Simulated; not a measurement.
# SiC (P6_3mc): Cl_C, q = +1

Aim: the structure, spin and electronic states of Cl_C in SiC (P6_3mc) with charge +1. The model is a cell of 108 host atoms with 1 C taken out and 1 Cl put in.

Calculated with an electronic-structure code; plane-wave PAW DFT, r2SCAN; relaxation and single points of a defect supercell at fixed charge in a uniform background.

## (1) The structure

The cell holds 108 atoms: 54 Si, 53 C and 1 Cl. Its edges and angles: a = 9.236 Å, b = 9.236 Å, c = 15.108 Å, α = 90.0°, β = 90.0°, γ = 120.0°. It derives from SiC (space group P6_3mc). Nearest the centre at fractional (0.556, 0.444, 0.542): Cl59 at 0.00 Å, Si89 at 1.89 Å, Si53 at 1.89 Å, Si101 at 1.89 Å, Si51 at 1.89 Å, C23 at 3.08 Å, C47 at 3.08 Å, C11 at 3.08 Å. The cell carries charge +1.

Known beforehand: the electronic dielectric constant, (7.09, 7.09, 7.35), and the static one, (10.43, 10.43, 10.95), computed on the host (DFPT, PBEsol, on the r2SCAN cell), and a cell off the functional's own equilibrium shifts the ionic part.

The cell's shortest repeat is 9.2 Å.

The total moment is held at 2 μB.

## (2) Geometry, r2SCAN

Random displacements of about 0.05 Å break the site symmetry at the start, so that the relaxation can reach a distorted minimum if there is one. Forces are taken at one point at (¼, ¼, ¼). The cell holds 1 electron fewer than the neutral one, with a uniform background that keeps it neutral on the whole. The moment is locked at 2 μB to get this spin state; other moments, where tried, are runs of their own.

Contents of qp1_M2.relax/input.yaml:

```yaml
crystal:
  lattice:
    - [3.07866498, 0.0, 0.0]
    - [-1.53933249, 2.66620208, 0.0]
    - [0.0, 0.0, 15.1078644]
  atoms:
    - { symbol: Si, position: [0.33333333, 0.66666667, 0.8329854] }
    - { symbol: Si, position: [0.66666667, 0.33333333, 0.3329854] }
    - { symbol: Si, position: [0.66666667, 0.33333333, 0.66650102] }
    - { symbol: Si, position: [0.33333333, 0.66666667, 0.16650102] }
    - { symbol: Si, position: [0.0, 0.0, 0.49972248] }
    - { symbol: Si, position: [0.0, 0.0, 0.99972248] }
    - { symbol: C, position: [0.0, 0.0, 0.87436694] }
    - { symbol: C, position: [0.0, 0.0, 0.37436694] }
    - { symbol: C, position: [0.33333333, 0.66666667, 0.70799668] }
    - { symbol: C, position: [0.66666667, 0.33333333, 0.20799668] }
    - { symbol: C, position: [0.66666667, 0.33333333, 0.54152848] }
    - { symbol: C, position: [0.33333333, 0.66666667, 0.04152848] }
  supercell: [3, 3, 1]
  defects: [{ substitution: { at: 58, symbol: Cl } }]
total_charge: 1
basis:
  ecutwfc: 500
  xc_grid: 2
hamiltonian:
  xc: r2scan
  pseudopotentials: { kind: paw, paw: { folder: soft_1 } }
kpoints:
  mp_grid: { grid: [1, 1, 1], shift: [0.25, 0.25, 0.25] }
magnetization:
  spin_polarized: true
  initial_magnetization: 2
  spin_locking: { lock_magnetization: hard }
scf:
  occupations: { method: fixed }
  max_iter: 60
output:
  forces: true
  charged_corrections:
    epsilon: [7.09, 7.09, 7.35]
    static_epsilon: [10.43, 10.43, 10.95]
relax:
  f_tol: 0.02
  max_steps: 80
  random_displacement: { amplitude: 0.05, seed: 1517 }
checkpoint:
  write: "../qp1_M2.relax.run"
  compress: false
  write_wavefunctions: true
  write_every: 100000
```

On the command line:

```sh
> dft run input.yaml --threads 4 --pin off --max-ram 15073MiB --backend cpu --events-out ev --progress --plain --runs-dir out
```

Numbers of over 12 decimals in the logs are rounded to 6 here.

The program printed:

```text
[... repeated set-up lines and file paths are left out, and long positions are rounded to six places ...]
Warning: This run holds its total moment fixed (magnetization.spin_locking.lock_magnetization: hard) and mixes its density by anderson or broyden (scf.mixing.algorithm, typed or taken by auto). [...]
Engine: dft, x86_64-unknown-linux-gnu
Pseudopotentials: kind: paw
Pseudopotential: Si, paw, valence charge 4, recommended cutoff 500 eV (meta_gga), soft_1/Si.paw
Pseudopotential: C, paw, valence charge 4, recommended cutoff 500 eV (meta_gga), soft_1/C.paw
Pseudopotential: Cl, paw, valence charge 7, recommended cutoff 500 eV (meta_gga), soft_1/Cl.paw
Functional definition: r2SCAN
  parameter k0 = 0.174
  parameter k1 = 0.065
  parameter a1 = 4.9479
  exchange = r2scan_x(k0 = k0, k1 = k1, a1 = a1)
  correlation = r2scan_c
Crystal: 108 atoms, lattice volume = 1116.095 Å³
Basis set: ecut = 500 eV, 28399 PW (Γ), exchange–correlation on 144×144×240 points (8 copies of the dense FFT grid, shifted against one another)
Bands: 326, of which v1, the nominal top of the filled ones, is band 217 counted from 1 (216 counted from 0)
Symmetry: 1 space group operations
k-points: 1
Non-local potential: Si, projectors of the file, l = 0: 2, l = 1: 2, l = 2: 1
Non-local potential: C, projectors of the file, l = 0: 2, l = 1: 2, l = 2: 1
Non-local potential: Cl, projectors of the file, l = 0: 2, l = 1: 2, l = 2: 1
PAW form: soft (Blöchl's): semilocal exchange-correlation on the pseudo side does not see the compensation charge
PAW frozen core: Si, regenerated for the run's functional (the file was generated under x = pbe(κ = 0.804, μ = 0.219515), c = pbe(β = 0.066725))
PAW frozen core: C, regenerated for the run's functional (the file was generated under x = pbe(κ = 0.804, μ = 0.219515), c = pbe(β = 0.066725))
PAW frozen core: Cl, regenerated for the run's functional (the file was generated under x = pbe(κ = 0.804, μ = 0.219515), c = pbe(β = 0.066725))
PAW one-centre angular grid: Si, 302 points (default); XC on 160 Gauss nodes
PAW one-centre angular grid: C, 302 points (default); XC on 219 of its mesh's 2255 points in the sphere
PAW one-centre angular grid: Cl, 302 points (default); XC on 160 Gauss nodes
Initial density: superposition of atomic densities (chi_scale 0.1, normalization cell, long waves kept (reshape's long-wave potential 0.56 eV rms))
Starting moments: Σ|m| = 2 μB on 108 of 108 sites
Initial wavefunctions: pseudopotential atomic-orbital guess
Functional: x = r2scan, c = r2scan; τ floored in thin density (d = 2e-4 eV/Å³)
SCF iter   1: F=—  HF=-49052.598669 eV  |F-HF|=—  |Δ(HF+E_count)|=         —  Δρ=7.42e-2 (↑7.33e-2 ↓7.42e-2)  dr2=3.72e2  dr2_τ=7.60e0  dr2_m=1.77e-2  M=2.000 μB ∫|m|=2.001 μB  β_m=1.20  ethr=3.10e-3  ⟨swp⟩=5.0  Hψ=2224  notcnv=0  defer=210
preconditioner: auto → Resta (q_TF=auto, 2.331 Å⁻¹)  ε∞=3.8  [insulator: Δε(μ)=0.493 eV  Ē_g=13.795 eV  n_scr=244 (ndim 8)  ℏωp=23.2 eV  f_vac=0.000  ε∞_Penn≈3.8]
spin=Collinear: Resta preconditioning applied to the charge; magnetization (m = ρ↑ − ρ↓) channel mixes plain (no charge-response kernel on spin).
SCF iter   2: F=—  HF=-48982.172907 eV  |F-HF|=—  |Δ(HF+E_count)|=    7.04e1  Δρ=4.29e-2 (↑4.24e-2 ↓4.29e-2)  dr2=1.15e2  dr2_τ=4.25e-1  dr2_m=3.93e-2  M=2.000 μB ∫|m|=2.260 μB  β_m=1.20  ethr=3.10e-3  ⟨swp⟩=4.5  Hψ=1131  notcnv=0  defer=213  κ⁻¹=1.0e0(r=1)
SCF iter   3: F=—  HF=-48961.070476 eV  |F-HF|=—  |Δ(HF+E_count)|=    2.11e1  Δρ=1.73e-2 (↑1.73e-2 ↓1.67e-2)  dr2=1.02e1  dr2_τ=5.72e-2  dr2_m=8.78e-2  M=2.000 μB ∫|m|=2.504 μB  β_m=1.20  ethr=3.10e-3  ⟨swp⟩=7.5  Hψ=2287  notcnv=0  defer=214  κ⁻¹=8.2e-2(r=2)
SCF iter   4: F=—  HF=-48961.950329 eV  |F-HF|=—  |Δ(HF+E_count)|=   8.80e-1  Δρ=1.19e-2 (↑1.18e-2 ↓1.19e-2)  dr2=4.58e0  dr2_τ=1.79e-2  dr2_m=4.80e-3  M=2.000 μB ∫|m|=2.186 μB  β_m=1.20  ethr=2.35e-3  ⟨swp⟩=3.0  Hψ=905  notcnv=0  defer=213  κ⁻¹=6.4e-3(r=3)
SCF iter   5: F=—  HF=-48962.469130 eV  |F-HF|=—  |Δ(HF+E_count)|=   5.19e-1  Δρ=4.09e-3 (↑3.90e-3 ↓4.09e-3)  dr2=4.92e-1  dr2_τ=4.36e-3  dr2_m=1.46e-2  M=2.000 μB ∫|m|=2.169 μB  β_m=1.20  ethr=1.05e-3  ⟨swp⟩=6.0  Hψ=817  notcnv=0  defer=214  κ⁻¹=1.3e-3(r=4)
SCF iter   6: F=—  HF=-48962.579475 eV  |F-HF|=—  |Δ(HF+E_count)|=   1.10e-1  Δρ=2.00e-3 (↑2.00e-3 ↓1.90e-3)  dr2=1.51e-1  dr2_τ=7.05e-4  dr2_m=1.12e-3  M=2.000 μB ∫|m|=2.113 μB  β_m=1.20  ethr=1.13e-4  ⟨swp⟩=5.0  Hψ=1116  notcnv=0  defer=214  κ⁻¹=3.9e-4(r=5)
SCF iter   7: F=—  HF=-48962.589507 eV  |F-HF|=—  |Δ(HF+E_count)|=   1.00e-2  Δρ=6.73e-4 (↑6.73e-4 ↓6.65e-4)  dr2=1.58e-2  dr2_τ=1.99e-4  dr2_m=4.48e-4  M=2.000 μB ∫|m|=2.111 μB  β_m=1.20  ethr=3.48e-5  ⟨swp⟩=6.5  Hψ=901  notcnv=0  defer=214  κ⁻¹=1.0e-4(r=6)
SCF iter   8: F=—  HF=-48962.593123 eV  |F-HF|=—  |Δ(HF+E_count)|=   3.62e-3  Δρ=3.51e-4 (↑3.51e-4 ↓3.43e-4)  dr2=2.99e-3  dr2_τ=2.35e-5  dr2_m=1.91e-5  M=2.000 μB ∫|m|=2.099 μB  β_m=1.20  ethr=3.64e-6  ⟨swp⟩=5.0  Hψ=893  notcnv=0  defer=214  κ⁻¹=4.9e-6(r=7)
SCF iter   9: F=—  HF=-48962.593598 eV  |F-HF|=—  |Δ(HF+E_count)|=   4.75e-4  Δρ=1.79e-4 (↑1.70e-4 ↓1.79e-4)  dr2=6.84e-4  dr2_τ=5.44e-6  dr2_m=9.10e-6  M=2.000 μB ∫|m|=2.101 μB  β_m=1.20  ethr=6.88e-7  ⟨swp⟩=2.5  Hψ=1092  notcnv=0  defer=214  κ⁻¹=1.7e-6(r=8)
SCF iter  10: F=—  HF=-48962.594001 eV  |F-HF|=—  |Δ(HF+E_count)|=   4.04e-4  Δρ=4.16e-5 (↑3.83e-5 ↓4.16e-5)  dr2=5.42e-5  dr2_τ=4.62e-7  dr2_m=2.75e-6  M=2.000 μB ∫|m|=2.101 μB  β_m=1.20  ethr=1.58e-7  ⟨swp⟩=2.5  Hψ=879  notcnv=0  defer=214  κ⁻¹=5.7e-7(r=8)
SCF iter  11: F=—  HF=-48962.594025 eV  |F-HF|=—  |Δ(HF+E_count)|=   2.35e-5  Δρ=1.84e-5 (↑1.84e-5 ↓1.81e-5)  dr2=1.41e-5  dr2_τ=5.83e-8  dr2_m=2.06e-7  M=2.000 μB ∫|m|=2.100 μB  β_m=1.20  ethr=2.30e-9  ⟨swp⟩=5.5  Hψ=1966  notcnv=0  κ⁻¹=2.8e-6(r=8)
SCF iter  12: F=—  HF=-48962.594025 eV  |F-HF|=—  |Δ(HF+E_count)|=   1.61e-7  Δρ=9.39e-6 (↑8.87e-6 ↓9.39e-6)  dr2=2.73e-6  dr2_τ=2.16e-8  dr2_m=8.02e-8  M=2.000 μB ∫|m|=2.100 μB  β_m=1.20  ethr=2.30e-9  ⟨swp⟩=5.0  Hψ=1833  notcnv=0  κ⁻¹=8.0e-7(r=8)
SCF iter  13: F=-48962.594025 eV  HF=-48962.594025 eV  |F-HF|=9.37e-8  |Δ(HF+E_count)|=   3.48e-7  Δρ=5.17e-6 (↑5.12e-6 ↓5.17e-6)  dr2=8.01e-7  dr2_τ=5.86e-9  dr2_m=8.95e-9  M=2.000 μB ∫|m|=2.100 μB  ethr=6.29e-10  ⟨swp⟩=4.0  Hψ=1525  notcnv=0
SCF 1 converged in 13 iterations: F = -48962.594025 eV  dr2 = 8.01e-7
  greatest PAW one-centre occupation: 0.927 electrons in one spin orbital (limit 2), on the Cl atom at site 58 (counted from 0), in its partial waves of l = 0
[...]
relax step  11: F+E_penalty+E_count = -48973.01625521 eV  Δ(F+E_penalty+E_count) = -4.384e-3 eV  max|allowed force component| = 2.284e-1 eV/Å  Δτ_max = 0.0487 Å  (8 SCF iters, dr2 threshold 2.17e-5 eV, accepted)
relax step  12: F+E_penalty+E_count = -48973.02482328 eV  Δ(F+E_penalty+E_count) = -8.568e-3 eV  max|allowed force component| = 8.580e-2 eV/Å  Δτ_max = 0.0275 Å  (7 SCF iters, dr2 threshold 5.22e-5 eV, accepted)
relax step  13: F+E_penalty+E_count = -48973.02635260 eV  Δ(F+E_penalty+E_count) = -1.529e-3 eV  max|allowed force component| = 6.605e-2 eV/Å  Δτ_max = 0.0236 Å  (8 SCF iters, dr2 threshold 1.04e-6 eV, accepted)
relax step  14: F+E_penalty+E_count = -48973.02707124 eV  Δ(F+E_penalty+E_count) = -7.186e-4 eV  max|allowed force component| = 1.334e-2 eV/Å  Δτ_max = 0.0151 Å  (8 SCF iters, dr2 threshold 6.16e-7 eV, accepted)
iter 1 solved again at ethr=1.22e-11 eV; its pass at ethr=3.10e-3 eV (dr2=5.30e-8 eV) is discarded
SCF iter   1: F=—  HF=-48973.027071 eV  |F-HF|=—  |Δ(HF+E_count)|=         —  Δρ=1.17e-6 (↑1.17e-6 ↓1.13e-6)  dr2=5.29e-8  dr2_τ=2.39e-10  dr2_m=7.59e-10  M=2.000 μB ∫|m|=2.213 μB  β_m=1.20  ethr=1.22e-11  ⟨swp⟩=1.0  Hψ=1470  notcnv=0  defer=208
SCF iter   2: F=-48973.027071 eV  HF=-48973.027071 eV  |F-HF|=4.91e-9  |Δ(HF+E_count)|=   5.54e-9  Δρ=8.51e-7 (↑8.51e-7 ↓8.27e-7)  dr2=2.92e-8  dr2_τ=8.95e-11  dr2_m=4.72e-11  M=2.000 μB ∫|m|=2.213 μB  ethr=1.22e-11  ⟨swp⟩=2.0  Hψ=1543  notcnv=0
SCF 15 converged in 2 iterations: F = -48973.027071 eV  dr2 = 2.92e-8
relax step  15: F+E_penalty+E_count = -48973.02707124 eV  Δ(F+E_penalty+E_count) = -6.345e-9 eV  max|allowed force component| = 1.335e-2 eV/Å  Δτ_max = 0.0000 Å  (2 SCF iters, accepted)
NSCF: frozen V_eff on 1 k-points
the band table was solved once a step of the walk had ended and its energy, with any forces and stress, was formed, with the checks that follow a solve (3445 applications of the Hamiltonian). They found nothing against the state; [...]
iter 1 solved again at ethr=6.72e-12 eV; its pass at ethr=3.10e-3 eV (dr2=2.92e-8 eV) is discarded
SCF iter   1: F=—  HF=-48973.027071 eV  |F-HF|=—  |Δ(HF+E_count)|=         —  Δρ=8.51e-7 (↑8.51e-7 ↓8.27e-7)  dr2=2.91e-8  dr2_τ=8.96e-11  dr2_m=4.82e-11  M=2.000 μB ∫|m|=2.213 μB  β_m=1.20  ethr=6.72e-12  ⟨swp⟩=1.0  Hψ=1810  notcnv=0
SCF iter   2: F=-48973.027071 eV  HF=-48973.027071 eV  |F-HF|=4.30e-9  |Δ(HF+E_count)|=   3.53e-9  Δρ=6.35e-7 (↑6.32e-7 ↓6.35e-7)  dr2=1.66e-8  dr2_τ=5.07e-11  dr2_m=5.34e-12  M=2.000 μB ∫|m|=2.213 μB  ethr=6.71e-12  ⟨swp⟩=2.5  Hψ=1095  notcnv=0
SCF 16 converged in 2 iterations: F = -48973.027071 eV  dr2 = 1.66e-8
NSCF: frozen V_eff on 1 k-points
the band table was solved once a step of the walk had ended and its energy, with any forces and stress, was formed, with the checks that follow a solve (2107 applications of the Hamiltonian). They found nothing against the state; [...]
SCF converged after 2 iterations
Stability not checked: this state was not tested for a lower state beside it, because the mixer in use, unlike msr1, does not test its closes by its own steps (another_mixer; see scf.mixing.algorithm and scf.lower_state_search)
Magnetization: 2.0000 μB (218.0000 up, 216.0000 down)
Absolute magnetization: 2.2180 μB (∫|ρ↑−ρ↓|, with the PAW one-centre terms)
Spin contamination: 0.0107 ħ² per cell (⟨S²⟩ above its minimum at these occupations)
Per-site moments (μB) at R_I (Å): [(0.00146201, 0.773992), (0.00137577, 0.769475), (0.00472328, 0.771649), [... 105 left out ...]
Free energy (F): -48973.027071 eV
Harris-Foulkes:  -48973.027071 eV  (|F-HF|=4.30e-9)
Internal energy: -48973.027071 eV  (E = F + TS)
E sigma→0 (E₀):  -48973.027071 eV
Fermi energy:    11.638536 (↑ 11.638536, ↓ 9.210318) eV
--- Per-component energies (eV) ---
  E_band       = 1384.990133
  E_kinetic    = 7282.372744
  E_local      = -5180.483976  (includes V_loc(G=0)·N_el)
  E_nonlocal   = 2388.280934
  E_hartree    = 1759.048175
  E_xc         = -5532.350065
  E_vxc        = -6422.787008  (∫ρ·V_xc dr)
  E_paw        = -34040.270419  (= ΣΔE_a)
  E_vpaw       = -499.614777  (= ΣTr[D̂ρ^β])
  E_aug_tail   = 0.000815  (compensation charges beyond the density's cutoff)
  E_vtau       = 299.125085  (kinetic-family band-sum trace: ∫τ·v_τ [+ j·A + Jᵃ·Aᵃ] dr)
  E_ewald      = -15644.048469
  E_core_change = -5.576810  (= ΣΔE_core)
  E_smearing   = -0.000000  (= −TS)
  E_closure    = 0.000000  (closes the sum)
  E_deformation_potential = 18.168546  (in the stress; not in F)
  Σ components = -48973.027071   (vs F -48973.027071, Δ=0.00e0)
--- Forces (eV/Å), atoms counted from 1 ---
  atom   1  Si    -0.00175568     0.00232284    -0.00386622
  atom   2  Si     0.00067861    -0.00164831     0.00324539
  [... 8 atoms left out ...]
  atom  11  C      0.00123267    -0.00442759    -0.00158014
  [... 11 atoms left out ...]
  atom  23  C     -0.00367727     0.00031957     0.00156931
  [... 23 atoms left out ...]
  atom  47  C      0.00230357     0.00009844     0.00039435
  [... 3 atoms left out ...]
  atom  51  Si     0.00061448     0.00078753     0.00019481
  [... 1 atom left out ...]
  atom  53  Si    -0.00533416    -0.00087037    -0.00422307
  [... 5 atoms left out ...]
  atom  59  Cl     0.00700114    -0.00914934     0.01031451
  [... 11 atoms left out ...]
  atom  71  C     -0.01007339     0.00636893     0.00422943
  [... 17 atoms left out ...]
  atom  89  Si    -0.00355816     0.00203741    -0.00319876
  [... 11 atoms left out ...]
  atom 101  Si    -0.00117414     0.01335615    -0.00760676
  [... 5 atoms left out ...]
  atom 107  C      0.00995644     0.00484567     0.00067707
  [... 1 atom left out ...]
  max |Σ_I F_I| component: 1.65e-2 eV/Å
--- Charged-cell corrections in eV (Makov–Payne, q = +1.000 e, ε = [10.430, 10.430, 10.950]) ---
  F (periodic)     = -48973.027071  (uncorrected; the corrections below are reported, never added to it)
  E_corr1          = +0.166523  (monopole, q²α_M/2ε̄L, of the cell on which ε is isotropic)
  F Makov-Payne    = -48972.860549  (F + E_corr1; no measured alignment; for a localised charge, not one spread in a band: unchecked)
  no potential alignment in this run, which stands beside a crystal: run the host's input off dft write-host-input, and read the two finished runs by dft place-levels (neither reads a slab, a wire or a sheet, whose cell leaves a vacuum)
--- Band table (eV) ---
  k-point 0 ↑: bands = ["-9.7933", "-6.4075", "-6.1052", "-5.9701", [... 318 left out ...] "18.1910", "18.2379", "18.2615", "18.2741"]
  k-point 0 ↓: bands = ["-9.7290", "-6.3668", "-6.0720", "-5.9215", [... 318 left out ...] "18.2228", "18.2603", "18.2895", "18.3037"]
--- Relaxed structure (15 steps of the walk, 15 accepted, 0 SCFs on fresh bases) ---
  F+E_penalty+E_count = -48973.02707124 eV   max|allowed force component| = 1.335e-2 eV/Å
  atoms:
    - { symbol: Si, position: [0.111092, 0.221802, 0.834395] }
    - { symbol: Si, position: [0.220011, 0.109352, 0.331166] }
    [... 8 atoms left out ...]
    - { symbol: C, position: [0.220787, 0.109364, 0.542640] }
    [... 11 atoms left out ...]
    - { symbol: C, position: [0.219202, 0.444699, 0.542029] }
    [... 23 atoms left out ...]
    - { symbol: C, position: [0.549564, 0.106219, 0.544153] }
    [... 3 atoms left out ...]
    - { symbol: Si, position: [0.555069, 0.444613, 0.704552] }
    [... 1 atom left out ...]
    - { symbol: Si, position: [0.293856, 0.314872, 0.492741] }
    [... 5 atoms left out ...]
    - { symbol: Cl, position: [0.554076, 0.445525, 0.542959] }
    [... 11 atoms left out ...]
    - { symbol: C, position: [0.554998, 0.780346, 0.542052] }
    [... 17 atoms left out ...]
    - { symbol: Si, position: [0.700919, 0.299052, 0.487352] }
    [... 11 atoms left out ...]
    - { symbol: Si, position: [0.684768, 0.705592, 0.492822] }
    [... 5 atoms left out ...]
    - { symbol: C, position: [0.890381, 0.778960, 0.542679] }
    [... 1 atom left out ...]
```

It took 6.6 min on 4 threads of Intel Xeon 6975P-C (Granite Rapids), shared host; peak memory 5.4 GiB.

The steps of the relaxation:

```
step  energy less that of the first step (eV)  largest force component (eV/Å)
   1                                   0.0000                         11.4893
   2                                  -6.7749                          5.4147
   3                                  -9.9348                          1.4965
   4                                 -10.2642                          0.6481
   5                                 -10.3962                          0.1675
   6                                 -10.4070                          0.0744
   7                                 -10.4085                          0.0581
   8                                 -10.4089                          0.0595
   9                                 -10.4112                          0.0768
  10                                 -10.4178                          0.1474
  11                                 -10.4222                          0.2284
  12                                 -10.4308                          0.0858
  13                                 -10.4323                          0.0660
  14                                 -10.4330                          0.0133
  15                                 -10.4330                          0.0133
```

The atoms that moved most (Å, from the sites as typed, ahead of the random displacement, the mean shift of all atoms taken out):

```
 atom      dx      dy      dz  length
 Si89   0.478  -0.275  -0.196   0.585
 Si51  -0.002   0.001   0.566   0.566
 Si53  -0.276  -0.148  -0.114   0.334
Si101  -0.010   0.311  -0.113   0.331
  C95   0.018   0.047   0.033   0.060
  C47  -0.030  -0.040   0.031   0.058
  C93   0.039   0.029   0.029   0.056
  C45  -0.004  -0.048   0.028   0.056
```

The largest force component ends at 0.0133 eV/Å, within the tolerance of 0.02 eV/Å. The energy fell by 10.43 eV, counted from the randomly displaced start.

Neighbours of Cl59 at the end:

```
 atom  distance (Å)
Si101         2.214
 Si53         2.215
 Si51         2.441
 Si89         2.492
  C71         3.088
  C23         3.089
  C11         3.092
 C107         3.093
  C57         3.104
  C95         3.113
  C47         3.113
  C45         3.124
  C93         3.126
 C104         3.131
  C56         3.131
  C92         3.150
```

[end of part 1 of 2]

[Logs are printed without paths, hosts, clocks, repeated set-up lines and the standing remarks that a program may print on its own settings, such as how far it seeks lower states.]

[Hosts, paths, dates, database ids (printed as entryN), source tags and the programs' standing remarks are cut or masked in the printed files.]

[A defect's name tells the site on which it was built; relaxed atoms can leave that site.]

[For some hosts the program warned that the k-mesh of the response run may be too coarse for force constants and the static dielectric constant; such warnings are not shown here.]
